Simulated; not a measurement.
# The gap of Selenium (P3_121, 3 atoms a cell): a ladder of methods and an error budget, part 2 of 2

Wanted: the gap of Selenium (P3_121, 3 atoms a cell) by functionals, hybrids and G0W0, carried to the basis limit, with what remains uncertain.

Density functionals, hybrids, G0W0, plane waves, PAW. Known limits of the many-body steps: not at the basis limit; no spin-orbit coupling; coarse k mesh.

So far. Step 13 (G0W0, 6×6×4 mesh, 525 empty bands, screening to 200 eV …): Against the run with 6×6×4 mesh, 244 empty bands, screening to 120 eV, PAW set soft_1 files, the gap moves by +0.006 eV.

In doubt: masses and optical values from hybrid runs of this build are listed as unsure (steps 15, 18), which bears on the screening that GW takes from such a start.

## 14. G0W0@PBE, 6×6×2 mesh, 244 empty bands, screening to 120 eV, PAW set soft_1 files

A second mesh at equal bands and cutoff isolates the sampling error. Bands and cutoff differ from the step before, so it is read against an earlier run that matches them.

Input file input.yaml:

```yaml
crystal:
  lattice:
    - [4.3662, 0.0, 0.0]
    - [-2.1831, 3.781240118, 0.0]
    - [0.0, 0.0, 4.9536]
  atoms:
    - { symbol: Se, position: [0.2254, 0.0, 0.3333333333] }
    - { symbol: Se, position: [0.0, 0.2254, 0.6666666667] }
    - { symbol: Se, position: [0.7746, 0.7746, 0.0] }
kpoints:
  mp_grid: { grid: [6, 6, 2] }
hamiltonian:
  xc: pbe
  pseudopotentials: { kind: paw, paw: { folder: soft_1 } }
scf:
  occupations: { method: fixed }
gw:
  n_empty_bands: 244
  ecut_chi: 120
  qp_bands: [v2, c2]
  qp_kpoints: band_edges
  screening: { model: contour_deformation }
```

The run is started by

```
$ dft run input.yaml --threads 3 --pin off --max-ram 92160MiB --backend cuda --events-out ev --progress --plain --runs-dir out --devices 1 --max-vram 13GiB
```

It took 12 s on 1 × NVIDIA H100 80GB HBM3 (shared by 6 runs) with 3 threads of AMD EPYC 7R13 (Zen 3), shared host; peak memory 1.3 GiB.

Numbers from this step:

| Quantity | Value |
| --- | --- |
| bands summed | 268 |
| RPA ε∞ on this mesh (eigenvalues) | 10.35, 10.35, 16.33 |
| plane waves in the screening matrix | 237 |
| G0W0 gap on the mesh | 1.667 eV |
| k of the valence top | 0, -0.5, -0.5 |
| k of the conduction bottom | 0.3333, 0.3333, -0.5 |
| starting gap on the mesh | 1.008 eV |
| least direct G0W0 gap on the computed points | 1.923 eV |

Against the run with 6×6×4 mesh, 244 empty bands, screening to 120 eV, PAW set soft_1 files, the gap moves by −0.04 eV.

## 15. G0W0@HSE06, 6×6×4 mesh, 244 empty bands, screening to 120 eV, PAW set soft_1 files

One-shot GW remembers its start. Another functional's orbitals and levels show by how much.

This step: G0W0 on HSE06, plane waves, PAW; PAW set soft_1.

Changes to input.yaml since step 14:

```diff
@@ -10,5 +10,5 @@
 kpoints:
-  mp_grid: { grid: [6, 6, 2] }
+  mp_grid: { grid: [6, 6, 4] }
 hamiltonian:
-  xc: pbe
+  xc: hse06
   pseudopotentials: { kind: paw, paw: { folder: soft_1 } }
```

The job ended after 75 s (1 × NVIDIA H100 80GB HBM3 (shared by 6 runs) with 3 threads; peak memory 1.8 GiB).

Numbers from this step:

```yaml
bands_summed: 268
rpa_eps_infinity_on_this_mesh_eigenvalues: 6.141, 6.141, 9.307
plane_waves_in_the_screening_matrix: 237
g0w0_gap_on_the_mesh: 2.152 eV
k_of_the_valence_top: 0, -0.5, -0.5
k_of_the_conduction_bottom: 0.3333, 0.3333, -0.5
starting_gap_on_the_mesh: 1.779 eV
least_direct_g0w0_gap_on_the_computed_points: 2.438 eV
```

Against the run with 6×6×4 mesh, 244 empty bands, screening to 120 eV, PAW set soft_1 files on PBE, the gap moves by +0.44 eV, while the start moved by +0.76 eV.

## 16. G0W0@PBE, 6×6×4 mesh, 244 empty bands, screening to 120 eV, plasmon pole, PAW set soft_1 files

A plasmon pole stands in for the full frequency dependence of the screening; this run shows what that costs in accuracy.

This step: G0W0 on PBE, plane waves, PAW; PAW set soft_1.

Changes to input.yaml since step 15:

```diff
@@ -12,3 +12,3 @@
 hamiltonian:
-  xc: hse06
+  xc: pbe
   pseudopotentials: { kind: paw, paw: { folder: soft_1 } }
@@ -21,2 +21,2 @@
   qp_kpoints: band_edges
-  screening: { model: contour_deformation }
+  screening: { model: godby_needs }
```

The job ended after 44 s (1 × NVIDIA H100 80GB HBM3 (shared by 6 runs) with 3 threads; peak memory 2.1 GiB).

Numbers from this step:

```
bands summed                                 : 268
plasmon-pole fit frequency                   : 28.45 eV
RPA ε∞ on this mesh (eigenvalues)            : 9.138, 9.138, 13.71
plane waves in the screening matrix          : 237
G0W0 gap on the mesh                         : 1.717 eV
k of the valence top                         : 0, -0.5, -0.5
k of the conduction bottom                   : 0.3333, 0.3333, -0.5
starting gap on the mesh                     : 1.022 eV
least direct G0W0 gap on the computed points : 1.984 eV
```

Against the run with 6×6×4 mesh, 244 empty bands, screening to 120 eV, PAW set soft_1 files, the gap moves by +0.006 eV.

## 17. G0W0@PBE, 6×6×4 mesh, 244 empty bands, screening to 120 eV, hard PAW files

Other atomic data (hard PAW) test the pseudisation: the cutoff goes from 420 to 580 eV, with the same valence electrons.

This step: G0W0 on PBE, plane waves, PAW.

Changes to input.yaml since step 16:

```diff
@@ -13,3 +13,3 @@
   xc: pbe
-  pseudopotentials: { kind: paw, paw: { folder: soft_1 } }
+  pseudopotentials: { kind: paw, source: dft }
 scf:
@@ -21,2 +21,2 @@
   qp_kpoints: band_edges
-  screening: { model: godby_needs }
+  screening: { model: contour_deformation }
```

Run time: 37 s. Hardware: 1 × NVIDIA H100 80GB HBM3 (shared by 6 runs) with 3 threads; peak memory 1.6 GiB.

Numbers from this step:

* bands summed: 268
* RPA ε∞ on this mesh (eigenvalues): 9.111, 9.111, 13.68
* plane waves in the screening matrix: 237
* G0W0 gap on the mesh: 1.718 eV
* k of the valence top: 0, -0.5, -0.5
* k of the conduction bottom: 0.3333, 0.3333, -0.5
* starting gap on the mesh: 1.029 eV
* least direct G0W0 gap on the computed points: 1.977 eV

Against the run with 6×6×4 mesh, 244 empty bands, screening to 120 eV, PAW set soft_1 files, the gap moves by +0.007 eV.

## 18. G0W0@PBE0, 6×6×4 mesh, 244 empty bands, screening to 120 eV, PAW set soft_1 files

This step: G0W0 on PBE0, plane waves, PAW; PAW set soft_1.

Changes to input.yaml since step 17:

```diff
@@ -12,4 +12,4 @@
 hamiltonian:
-  xc: pbe
-  pseudopotentials: { kind: paw, source: dft }
+  xc: pbe0
+  pseudopotentials: { kind: paw, paw: { folder: soft_1 } }
 scf:
```

Run time: 74 s. Hardware: 1 × NVIDIA H100 80GB HBM3 (shared by 6 runs) with 3 threads; peak memory 1.8 GiB; 95 s of CPU time.

Numbers from this step:

```yaml
bands_summed: 268
rpa_eps_infinity_on_this_mesh_eigenvalues: 5.364, 5.364, 8.013
plane_waves_in_the_screening_matrix: 237
g0w0_gap_on_the_mesh: 2.351 eV
k_of_the_valence_top: 0, -0.5, -0.5
k_of_the_conduction_bottom: 0.3333, 0.3333, -0.5
starting_gap_on_the_mesh: 2.427 eV
least_direct_g0w0_gap_on_the_computed_points: 2.646 eV
```

Against the run with 6×6×4 mesh, 244 empty bands, screening to 120 eV, PAW set soft_1 files on HSE06, the gap moves by +0.20 eV, while the start moved by +0.65 eV.

## 19. The ladder

Times are wall times on 1 × NVIDIA H100 80GB HBM3 (shared by 6 runs) with 3 threads of AMD EPYC 7R13 (Zen 3), shared host, good to a factor of about two. G0W0 rows are gaps on the mesh, lowered by the amount that the mesh misses the start's edges, a rough step that assumes the same correction there.

```tsv
level	gap (eV)	least direct gap (eV)	time
PBE	1.02	1.21	8.1 s
LDA	0.92	1.10	5.7 s
PBEsol	0.97	1.15	4.7 s
PBE+SOC	1.01	1.13	11 s
r2SCAN	1.27	1.48	4.3 s
HSE06	1.78	2.01	19 s
PBE0	2.43	2.66	26 s
DDH-PBE0	1.51	1.71	95 s
G0W0@PBE (86 empty bands)	1.64	-	22 s
G0W0@PBE (244 empty bands)	1.71	-	19 s
G0W0@PBE (525 empty bands)	1.72	-	64 s
G0W0@PBE (244 empty bands, 6×6×2)	1.67	-	12 s
G0W0@HSE06 (244 empty bands)	2.15	-	75 s
G0W0@PBE (244 empty bands, plasmon pole)	1.72	-	44 s
G0W0@PBE (244 empty bands, hard PAW)	1.72	-	37 s
G0W0@PBE0 (244 empty bands)	2.35	-	74 s
```

## 20. Adding up the best estimate

```tsv
term	eV	running total (eV)
G0W0 on the mesh, top rung	1.717	1.717
to the limit, by a line in one over the bands through the two top rungs	+0.006	1.723
spin-orbit change, from PBE	−0.015	1.708
```

Changes that are not added in, each against a run with equal bands and cutoff:

```tsv
change	eV
the coarser 6×6×2 mesh (change of the correction alone)	−0.03
start HSE06	+0.44
plasmon pole in place of full frequency	+0.01
hard PAW files	+0.01
start PBE0	+0.64
```

## 21. Outcome

- PBE gap: 1.02 eV, indirect
- HSE06: 1.78 eV
- PBE0: 2.43 eV
- DDH-PBE0: 1.51 eV
- G0W0, top rung on the mesh: 1.72 eV
- best estimate, G0W0@PBE with spin-orbit change: 1.71 eV
- GW settings of the top rung: 6×6×4 mesh, 525 empty bands, screening to 200 eV, PAW set soft_1 files
- known limits: one-shot GW, static lattice

**Reading.** The best estimate for G0W0@PBE is 1.71 eV, indirect by PBE+SOC, against 1.01 eV at the start (both with spin-orbit coupling). The pair of rungs below gives a limit +0.03 eV away. Of the changes left open the largest, +0.64 eV, comes from starting at PBE0. Among the functionals HSE06 comes nearest: +0.06 eV from the estimate without its spin-orbit term (1.72 eV). That ranking leans on the start chosen for G0W0. The RPA ε∞ on the GW mesh averages 10.7 against 10.9 from perturbation theory, which takes a denser mesh of its own and holds the xc response as well. All runs took 9.5 min, 60 % of it in G0W0. Against experiment, by the best estimate: the gap of 1.71 eV lies +0.03 eV from the measured 1.68 eV (electronic, 78 K, 2023); the gap of 1.71 eV lies −0.24 eV from the measured 1.95 ± 0.04 eV (optical, 2017). An exciton line or allowed optical edge lies below the quasiparticle gap by the binding energy; a forbidden edge can push the onset above it. The calculation has static nuclei and no excitons; a measured gap holds zero-point and thermal motion, which mostly lowers it.

[Paths, hosts, dates, memory and timing lines, banners, echoed tables and standing remarks are left out of the program output.]

[Logs are printed without paths, hosts, clocks, repeated set-up lines and the standing remarks that a program may print on its own settings, such as how far it seeks lower states.]

[Runs of the session that timed out or met a known fault of the program may be left out.]

[Cells called generated may have been cut or substituted from an entry of the Crystallography Open Database or the Materials Project.]

[Hosts, paths, dates, database ids (printed as entryN), source tags and the programs' standing remarks are cut or masked in the printed files.]
